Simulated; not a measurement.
## k-point convergence of GW for CdSe (Cadmoselite)

Aim: the G0W0 gap of CdSe (Cadmoselite) on a series of meshes, at fixed bands and cutoff.

Program: an electronic-structure code. Level of theory: G0W0 on PBE, plane waves, PAW; PAW set soft_1. Results are calculated unless marked as measured.

The database entry behind the starting cell differs from later determinations by our own check (inner coordinate of an old entry), so it need not match the best structure at ambient conditions.

### Step 1. The starting structure

It takes space group P6_3mc (No. 186, hexagonal). The conventional cell has a = 4.300 Å, b = 4.300 Å, c = 7.020 Å, α = 90.00°, β = 90.00°, γ = 120.00°. Nearest to Cd lie 4 Se at 2.61 to 2.70 Å. Nearest to Se lie 4 Cd at 2.61 to 2.70 Å. Farther neighbours and most contacts between anions are not listed.

The cell and positions come from the Crystallography Open Database and are kept as given unless a step says otherwise.

### Step 2. The 3×3×2 mesh

G0W0 replaces the xc potential by the self-energy, built once from these orbitals. Only a window of levels is corrected, while the sums run over the empty bands that the input names. This step takes PAW set soft_1 files.

File input.yaml:

```yaml
crystal:
  lattice:
    - [4.3, 0.0, 0.0]
    - [-2.15, 3.7239092363, 0.0]
    - [0.0, 0.0, 7.02]
  atoms:
    - { symbol: Cd, position: [0.3333333333, 0.6666666667, 0.0] }
    - { symbol: Cd, position: [0.6666666667, 0.3333333333, 0.5] }
    - { symbol: Se, position: [0.3333333333, 0.6666666667, 0.385] }
    - { symbol: Se, position: [0.6666666667, 0.3333333333, 0.885] }
kpoints:
  mp_grid: { grid: [3, 3, 2] }
hamiltonian:
  xc: pbe
  pseudopotentials: { kind: paw, paw: { folder: soft_1 } }
scf:
  occupations: { method: fixed }
gw:
  n_empty_bands: 255
  ecut_chi: 100
  qp_bands: [v2, c2]
  qp_kpoints: band_edges
  screening: { model: contour_deformation }
```

Launch:

```
$ dft run input.yaml --threads 3 --pin off --max-ram 92160MiB --backend cuda --events-out ev --progress --plain --runs-dir out --devices 1 --max-vram 13GiB
```

Numbers of over 12 decimals in the logs are rounded to 6 here.

The log of the run:

```text
GPUs: using 1 of 1 available (devices: 1).
Engine: dft, x86_64-unknown-linux-gnu
Pseudopotentials: kind: paw
Pseudopotential: Cd, paw, valence charge 20, recommended cutoff 420 eV (normal), soft_1/Cd.paw
Pseudopotential: Se, paw, valence charge 16, recommended cutoff 420 eV (normal), soft_1/Se.paw
Functional definition: PBE
  parameter kappa = 0.804
  parameter beta = 0.066725
  exchange = pbe_x(kappa = kappa, mu = beta*pi^2/3)
  correlation = pbe_c(beta = beta)
device memory: the entry about to start is reckoned to put 1.9 GiB on a device that reports 52.9 GiB free (of which the cap on the GPU budget leaves the run 13.0 GiB)
GPU FFT provider: cuFFT
GPU libraries: cuBLAS 13.8.2, cuFFT 12.4.0, cuSOLVER 12.3.4
Crystal: 4 atoms, lattice volume = 112.410 Å³
Basis set: ecut = 420 eV, 2189 PW (Γ)
Bands: 44, of which v1, the nominal top of the filled ones, is band 36 counted from 1 (35 counted from 0)
Symmetry: 12 space group operations
Space group: P63mc (ITA 186), of the structure as read, at distance tolerance 4.8e-5 Å
k-points: 6 of 18
Non-local potential: Cd, projectors of the file, l = 0: 3, l = 1: 2, l = 2: 2, l = 3: 1
Non-local potential: Se, projectors of the file, l = 0: 2, l = 1: 2, l = 2: 3, l = 3: 1
PAW form: soft (Blöchl's): semilocal exchange-correlation on the pseudo side does not see the compensation charge
PAW one-centre angular grid: Cd, 590 points (default); XC on 64 Gauss nodes
PAW one-centre angular grid: Se, 590 points (default); XC on 64 Gauss nodes
Initial density: superposition of atomic densities (chi_scale 0.1, normalization cell, long waves kept (reshape's long-wave potential 0.00 eV rms))
Initial wavefunctions: pseudopotential atomic-orbital guess
GPU buffer pool allocated for 43200 grid points (all kernels)
GPU transforms: local potential and band sums: pruned to the plane-wave sphere, on 30×30×48
Functional: x = pbe(κ = 0.804, μ = 0.219515), c = pbe(β = 0.066725)
SCF iter   1: F=—  HF=-27450.471410 eV  |F-HF|=—  |Δ(HF+E_count)|=         —  Δρ=5.07e-2  dr2=2.71e0  ethr=3.10e-3  ⟨swp⟩=4.5  Hψ=805  notcnv=0  defer=34
preconditioner: auto → Resta (q_TF=auto, 2.533 Å⁻¹)  ε∞=3.7  [insulator: Δε(μ)=0.377 eV  Ē_g=12.908 eV  n_scr=34 (ndim 8)  ℏωp=21.0 eV  f_vac=0.159  ε∞_Penn≈3.7]
SCF iter   2: F=—  HF=-27449.548152 eV  |F-HF|=—  |Δ(HF+E_count)|=   9.23e-1  Δρ=1.89e-2  dr2=2.86e-1  ethr=3.10e-3  ⟨swp⟩=2.7  Hψ=442  notcnv=0  defer=23
SCF iter   3: F=—  HF=-27449.460419 eV  |F-HF|=—  |Δ(HF+E_count)|=   8.77e-2  Δρ=8.11e-3  dr2=5.21e-2  ethr=3.98e-4  ⟨swp⟩=3.0  Hψ=458  notcnv=0  defer=35
SCF iter   4: F=—  HF=-27449.453327 eV  |F-HF|=—  |Δ(HF+E_count)|=   7.09e-3  Δρ=1.16e-3  dr2=3.56e-3  ethr=7.24e-5  ⟨swp⟩=2.2  Hψ=443  notcnv=0  defer=35
SCF iter   5: F=—  HF=-27449.454219 eV  |F-HF|=—  |Δ(HF+E_count)|=   8.92e-4  Δρ=6.32e-4  dr2=5.74e-4  ethr=4.94e-6  ⟨swp⟩=2.0  Hψ=433  notcnv=0  defer=35
SCF iter   6: F=—  HF=-27449.454776 eV  |F-HF|=—  |Δ(HF+E_count)|=   5.58e-4  Δρ=2.42e-4  dr2=1.09e-4  ethr=7.97e-7  ⟨swp⟩=2.0  Hψ=433  notcnv=0  defer=35
SCF iter   7: F=—  HF=-27449.455016 eV  |F-HF|=—  |Δ(HF+E_count)|=   2.40e-4  Δρ=4.93e-5  dr2=3.30e-6  ethr=1.52e-7  ⟨swp⟩=2.0  Hψ=364  notcnv=0  defer=35
SCF iter   8: F=—  HF=-27449.455030 eV  |F-HF|=—  |Δ(HF+E_count)|=   1.34e-5  Δρ=1.07e-5  dr2=1.62e-7  ethr=4.59e-9  ⟨swp⟩=2.0  Hψ=429  notcnv=0  defer=23
SCF iter   9: F=-27449.455030 eV  HF=-27449.455030 eV  |F-HF|=2.27e-8  |Δ(HF+E_count)|=   5.81e-7  Δρ=2.24e-6  dr2=8.18e-9  ethr=1.39e-10  ⟨swp⟩=9.2  Hψ=1161  notcnv=0
SCF 1 converged in 9 iterations: F = -27449.455030 eV  dr2 = 8.18e-9
[...]
device memory: the entry about to start is reckoned to put 2.4 GiB on a device that reports 53.0 GiB free (of which the cap on the GPU budget leaves the run 13.0 GiB)
NSCF: frozen V_eff on 6 k-points
[...]
device memory: the entry about to start is reckoned to put 0.6 GiB on a device that reports 55.8 GiB free (of which the cap on the GPU budget leaves the run 13.0 GiB)
NSCF: frozen V_eff on 1 k-points
SCF converged after 9 iterations
Free energy (F): -27449.455030 eV
Harris-Foulkes:  -27449.455030 eV  (|F-HF|=2.27e-8)
Internal energy: -27449.455030 eV  (E = F + TS)
E sigma→0 (E₀):  -27449.455030 eV
Fermi energy:    7.343429 eV
--- Per-component energies (eV) ---
  E_band       = -1789.804671
  E_kinetic    = 1104.392599
  E_local      = -13277.566560  (includes V_loc(G=0)·N_el)
  E_nonlocal   = -468.606124
  E_hartree    = 6458.233963
  E_xc         = -484.484688
  E_vxc        = -574.422924  (∫ρ·V_xc dr)
  E_paw        = -12458.421387  (= ΣΔE_a)
  E_vpaw       = -1490.069751  (= ΣTr[D̂ρ^β])
  E_aug_tail   = -0.000065  (compensation charges beyond the density's cutoff)
  E_ewald      = -8323.002769
  E_smearing   = -0.000000  (= −TS)
  E_closure    = 0.000000  (closes the sum)
  Σ components = -27449.455030   (vs F -27449.455030, Δ=0.00e0)
--- Band table (eV; the first three rows and the last of 6) ---
  k-point 0: bands = [... 32 lower, 6.6236, 7.3260, 7.3434, 7.3434, 8.0206, 9.4319, 13.1982, 13.1982, ... 4 higher]
  k-point 1: bands = [... 32 lower, 6.9684, 6.9684, 6.9684, 6.9684, 9.6561, 9.6561, 13.1415, 13.1415, ... 4 higher]
  k-point 2: bands = [... 32 lower, 4.6901, 5.7284, 6.5686, 6.7068, 10.3327, 10.7412, 12.4252, 13.1646, ... 4 higher]
  k-point 5: bands = [... 32 lower, 4.8498, 4.8498, 6.2792, 6.2792, 11.1146, 11.1146, 13.2437, 13.2437, ... 4 higher]
--- G₀W₀: contour deformation, 8 samples at zero and on the imaginary axis and 2 off it, 18 q-points, 255 empty bands' worth ---
  eigenvalues of the whole cell's RPA ε∞ on this k-mesh (on a slab, of 1 + 4πα/V) = 45.4708, 48.5275, 48.5275; static W/v taken at q = 0 is 0.020976
  bands read: the sum over 291 bands ends inside a degenerate multiplet in 4 slots, whose members it reads at an even weight; the widest, k=0: bands 291 to 292 (counted from 1) at 1/2 each
  gw.qp_kpoints: band_edges: 5 of 6 stored k-points solved, in 1 pass; an edge of the gap read off the rows below is read off those points alone
    valence top: of the k-points left out ik 4 came nearest to being solved in a further pass, in band 36 (counted from 1, as in the quasiparticle table): it holds the edge there only if its correction is more favourable than any solved in that band by at least 1.788 eV; those differ by 0.095 eV
    conduction bottom: of the k-points left out ik 4 came nearest to being solved in a further pass, in band 37 (counted from 1, as in the quasiparticle table): it holds the edge there only if its correction is more favourable than any solved in that band by at least 3.677 eV; those differ by 0.080 eV
    ik  band        ε_KS         Σx   Σc(E_QP)       V_xc       Z   E_QP_lin       E_QP  E_QP is
     0    35      7.3434   -20.2711     2.3449   -17.4822  0.7179     6.8870     6.8995  root
     0    36      7.3434   -20.2711     2.3449   -17.4822  0.7179     6.8870     6.8995  root
     0    37      8.0206    -8.9376    -3.8454   -12.8885  0.7453     8.1266     8.1260  root
     0    38      9.4319    -8.1804    -4.1453   -12.4813  0.7416     9.5888     9.5875  root
     1    35      6.9684   -19.7328     2.4291   -16.8220  0.7152     6.4712     6.4867  root
     1    36      6.9684   -19.7328     2.4291   -16.8220  0.7152     6.4712     6.4867  root
     1    37      9.6561    -8.8055    -4.0911   -13.0571  0.7367     9.8180     9.8167  root
     1    38      9.6561    -8.8055    -4.0911   -13.0571  0.7367     9.8180     9.8167  root
     2    35      6.5686   -18.3647     2.2886   -15.5877  0.7129     6.0641     6.0802  root
     2    36      6.7068   -19.2472     2.4297   -16.3213  0.7136     6.1939     6.2106  root
     2    37     10.3327    -9.0878    -4.0717   -13.3326  0.7354    10.5074    10.5058  root
     2    38     10.7412    -7.6759    -4.1373   -11.9099  0.7396    10.8384    10.8379  root
     3    35      6.1843   -18.5478     2.5519   -15.4574  0.7086     5.6247     5.6458  root
     3    36      6.1843   -18.5478     2.5519   -15.4574  0.7086     5.6247     5.6458  root
     3    37     10.5613    -7.8971    -4.0797   -12.0703  0.7399    10.6553    10.6549  root
     3    38     10.5613    -7.8971    -4.0797   -12.0703  0.7399    10.6553    10.6549  root
     5    35      6.2792   -18.2460     2.4200   -15.3168  0.7090     5.7518     5.7701  root
     5    36      6.2792   -18.2460     2.4200   -15.3168  0.7090     5.7518     5.7701  root
     5    37     11.1146    -8.0823    -4.2149   -12.4499  0.7373    11.2686    11.2673  root
     5    38     11.1146    -8.0823    -4.2149   -12.4499  0.7373    11.2686    11.2673  root
```

The job ended after 11 s (1 × NVIDIA H100 80GB HBM3 (shared by 6 runs) with 3 threads of AMD EPYC 7R13 (Zen 3), shared host; peak memory 1.2 GiB; 9.3 s of CPU time).

This step gave:

- bands summed: 291
- RPA ε∞ on this mesh (eigenvalues): 45.47, 48.53, 48.53
- plane waves in the screening matrix: 251
- q-points in the mesh: 18
- G0W0 gap on the mesh: 1.227 eV
- k of the valence top: 0, 0, 0
- k of the conduction bottom: 0, 0, 0
- starting gap on the mesh: 0.6772 eV
- Z at the valence top: 0.7179
- Z at the conduction bottom: 0.7453
- least direct G0W0 gap on the computed points: 1.227 eV

The gap on the mesh goes from 0.68 eV to 1.23 eV, a correction of +0.55 eV. Between the two edge states, bare exchange in place of the xc potential would open the gap by 6.74 eV, and correlation takes back 6.19 eV.

### Step 3. The 6×6×2 mesh

Only the mesh changes. It samples the long-range screening, which converges on its own terms.

Edit input.yaml of step 2 so:

```diff
@@ -11,3 +11,3 @@
 kpoints:
-  mp_grid: { grid: [3, 3, 2] }
+  mp_grid: { grid: [6, 6, 2] }
 hamiltonian:
```

The log of the run:

```text
GPUs: using 1 of 1 available (devices: 1).
[...]
GPU FFT provider: cuFFT
GPU libraries: cuBLAS 13.8.2, cuFFT 12.4.0, cuSOLVER 12.3.4
Crystal: 4 atoms, lattice volume = 112.410 Å³
Basis set: ecut = 420 eV, 2189 PW (Γ)
Bands: 44, of which v1, the nominal top of the filled ones, is band 36 counted from 1 (35 counted from 0)
[... 1 set-up line as in the run before ...]
[...]
k-points: 14 of 72
[...]
GPU buffer pool allocated for 43200 grid points (all kernels)
[...]
SCF iter   1: F=—  HF=-27450.733292 eV  |F-HF|=—  |Δ(HF+E_count)|=         —  Δρ=5.07e-2  dr2=2.82e0  ethr=3.10e-3  ⟨swp⟩=4.6  Hψ=1873  notcnv=0  defer=82
[...]
SCF iter   9: F=-27449.670023 eV  HF=-27449.670023 eV  |F-HF|=2.24e-8  |Δ(HF+E_count)|=   5.93e-7  Δρ=2.16e-6  dr2=7.89e-9  ethr=1.39e-10  ⟨swp⟩=9.3  Hψ=2721  notcnv=0
SCF 1 converged in 9 iterations: F = -27449.670023 eV  dr2 = 7.89e-9
[...]
0    35      7.2954   -19.8990     1.9309   -17.4980  0.7254     6.8033     6.8255  root
     0    36      7.2954   -19.8990     1.9309   -17.4980  0.7254     6.8033     6.8255  root
     0    37      7.9975    -9.4054    -3.3305   -12.8827  0.7567     8.1456     8.1443  root
     0    38      9.4174    -8.5326    -3.7489   -12.4938  0.7535     9.6329     9.6297  root
     1    35      6.9228   -19.4341     2.0799   -16.8408  0.7226     6.3805     6.4094  root
     1    36      6.9228   -19.4341     2.0799   -16.8408  0.7226     6.3805     6.4094  root
     1    37      9.6343    -9.1744    -3.6767   -13.0695  0.7492     9.8560     9.8526  root
     1    38      9.6343    -9.1744    -3.6767   -13.0695  0.7492     9.8560     9.8526  root
[...]
13    35      6.2419   -18.2355     2.3235   -15.3420  0.7123     5.6305     5.6719  root
    13    36      6.2419   -18.2355     2.3235   -15.3420  0.7123     5.6305     5.6719  root
    13    37     11.0978    -8.1145    -4.1018   -12.4659  0.7419    11.3523    11.3474  root
    13    38     11.0978    -8.1145    -4.1018   -12.4659  0.7419    11.3523    11.3474  root
[key lines of the parts left out:]
SCF converged after 9 iterations
Free energy (F): -27449.670023 eV
Fermi energy:    7.295442 eV
```

It took 16 s on 1 × NVIDIA H100 80GB HBM3 (shared by 6 runs) with 3 threads; peak memory 1.4 GiB.

This step gave:

```yaml
bands_summed: 291
rpa_eps_infinity_on_this_mesh_eigenvalues: 15.62, 15.62, 15.88
plane_waves_in_the_screening_matrix: 251
q_points_in_the_mesh: 72
g0w0_gap_on_the_mesh: 1.319 eV
k_of_the_valence_top: 0, 0, 0
k_of_the_conduction_bottom: 0, 0, 0
starting_gap_on_the_mesh: 0.7020 eV
z_at_the_valence_top: 0.7254
z_at_the_conduction_bottom: 0.7567
least_direct_g0w0_gap_on_the_computed_points: 1.319 eV
```

Against the run with 3×3×2 mesh, 255 empty bands, screening to 100 eV, PAW set soft_1 files, the gap moves by +0.09 eV, while the start moved by +0.02 eV.

### Step 4. The 6×6×4 mesh

Edit input.yaml of step 3 so:

```diff
@@ -11,3 +11,3 @@
 kpoints:
-  mp_grid: { grid: [6, 6, 2] }
+  mp_grid: { grid: [6, 6, 4] }
 hamiltonian:
```

The log of the run:

```text
GPUs: using 1 of 1 available (devices: 1).
[...]
GPU FFT provider: cuFFT
GPU libraries: cuBLAS 13.8.2, cuFFT 12.4.0, cuSOLVER 12.3.4
Crystal: 4 atoms, lattice volume = 112.410 Å³
Basis set: ecut = 420 eV, 2189 PW (Γ)
Bands: 44, of which v1, the nominal top of the filled ones, is band 36 counted from 1 (35 counted from 0)
[... 1 set-up line as in the run before ...]
[...]
k-points: 21 of 144 (time reversal used)
[...]
17    38     10.8679    -8.2481    -3.9095   -12.3973  0.7553    11.1117    11.1075  root
    20    35      6.2413   -18.1880     2.2629   -15.3419  0.7225     5.6038     5.6581  root ?
    20    36      6.2413   -18.1880     2.2629   -15.3419  0.7225     5.6038     5.6581  root ?
    20    37     11.0975    -8.1572    -4.0325   -12.4651  0.7541    11.3788    11.3728  root
    20    38     11.0975    -8.1572    -4.0325   -12.4651  0.7541    11.3788    11.3728  root
[key lines of the parts left out:]
SCF converged after 9 iterations
Free energy (F): -27449.671468 eV
Fermi energy:    7.296778 eV
```

Wall time 46 s (1 × NVIDIA H100 80GB HBM3 (shared by 6 runs) with 3 threads); peak memory 1.6 GiB.

This step gave:

| Quantity | Value |
| --- | --- |
| bands summed | 291 |
| RPA ε∞ on this mesh (eigenvalues) | 10.97, 11.31, 11.31 |
| plane waves in the screening matrix | 251 |
| G0W0 gap on the mesh | 1.367 eV |
| k of the valence top | 0, 0, 0 |
| k of the conduction bottom | 0, 0, 0 |
| starting gap on the mesh | 0.7010 eV |
| least direct G0W0 gap on the computed points | 1.367 eV |

Against the run with 6×6×2 mesh, 255 empty bands, screening to 100 eV, PAW set soft_1 files, the gap moves by +0.05 eV.

### Step 5. The 12×12×4 mesh

Edit input.yaml of step 4 so:

```diff
@@ -11,3 +11,3 @@
 kpoints:
-  mp_grid: { grid: [6, 6, 4] }
+  mp_grid: { grid: [12, 12, 4] }
 hamiltonian:
```

The log of the run:

```text
GPUs: using 1 of 1 available (devices: 1).
[...]
GPU FFT provider: cuFFT
GPU libraries: cuBLAS 13.8.2, cuFFT 12.4.0, cuSOLVER 12.3.4
Crystal: 4 atoms, lattice volume = 112.410 Å³
Basis set: ecut = 420 eV, 2189 PW (Γ)
Bands: 44, of which v1, the nominal top of the filled ones, is band 36 counted from 1 (35 counted from 0)
[... 1 set-up line as in the run before ...]
[...]
k-points: 57 of 576 (time reversal used)
[...]
53    38     11.0411    -8.1974    -3.9576   -12.4551  0.7738    11.3450    11.3411  root
    56    35      6.2397   -18.1846     2.2060   -15.3430  0.7407     5.5613     5.6041  root ?
    56    36      6.2397   -18.1846     2.2060   -15.3430  0.7407     5.5613     5.6041  root ?
    56    37     11.0968    -8.1605    -3.9939   -12.4659  0.7736    11.4124    11.4083  root
    56    38     11.0968    -8.1605    -3.9939   -12.4659  0.7736    11.4124    11.4083  root
[key lines of the parts left out:]
SCF converged after 9 iterations
Free energy (F): -27449.676172 eV
Fermi energy:    7.294483 eV
```

Run time: 7.9 min. Hardware: 1 × NVIDIA H100 80GB HBM3 (shared by 6 runs) with 3 threads; peak memory 2.7 GiB.

Numbers from this step:

| Item | Value |
| --- | --- |
| bands summed | 291 |
| RPA ε∞ on this mesh (eigenvalues) | 7.780, 7.780, 8.107 |
| plane waves in the screening matrix | 251 |
| G0W0 gap on the mesh | 1.420 eV |
| k of the valence top | 0, 0, 0 |
| k of the conduction bottom | 0, 0, 0 |
| starting gap on the mesh | 0.7022 eV |
| least direct G0W0 gap on the computed points | 1.420 eV |

Against the run with 6×6×4 mesh, 255 empty bands, screening to 100 eV, PAW set soft_1 files, the gap moves by +0.05 eV.

### Step 6. The meshes together

Times are wall times on 1 × NVIDIA H100 80GB HBM3 (shared by 6 runs) with 3 threads of AMD EPYC 7R13 (Zen 3), shared host, good to a factor of about two.

| mesh | points | irreducible | start (eV) | G0W0 (eV) | shift (eV) | RPA ε∞ (mean) | time |
| --- | --- | --- | --- | --- | --- | --- | --- |
| 3×3×2 | 18 | 6 | 0.677 | 1.227 | +0.549 | 47.51 | 11 s |
| 6×6×2 | 72 | 14 | 0.702 | 1.319 | +0.617 | 15.71 | 16 s |
| 6×6×4 | 144 | 21 | 0.701 | 1.367 | +0.666 | 11.20 | 46 s |
| 12×12×4 | 576 | 57 | 0.702 | 1.420 | +0.718 | 7.89 | 7.9 min |

### Step 7. Summary of results

- 3×3×2: 1.227 eV (shift +0.549)
- 6×6×2: 1.319 eV (shift +0.617)
- 6×6×4: 1.367 eV (shift +0.666)
- 12×12×4: 1.420 eV (shift +0.718)
- settings: PBE start, 255 empty bands, 100 eV

What this shows: The shift is +0.55 eV on 3×3×2 and +0.72 eV on 12×12×4; the last step moves it by +0.052 eV. The RPA ε∞ (mean) ranges from 7.89 to 47.51 and ends at 7.89; the coarsest mesh overstates it. From 18 to 576 points the time grows 42-fold. Bands and cutoff are modest here, so the values stand off the basis limit. The many-body steps are scalar-relativistic: spin-orbit coupling is not in them.

[Paths, hosts, dates, memory and timing lines, banners, echoed tables and standing remarks are left out of the program output.]

[Logs are printed without paths, hosts, clocks, repeated set-up lines and the standing remarks that a program may print on its own settings, such as how far it seeks lower states.]

[Runs of the session that timed out or met a known fault of the program may be left out.]

[Cells called generated may have been cut or substituted from an entry of the Crystallography Open Database or the Materials Project.]

[Hosts, paths, dates, database ids (printed as entryN), source tags and the programs' standing remarks are cut or masked in the printed files.]
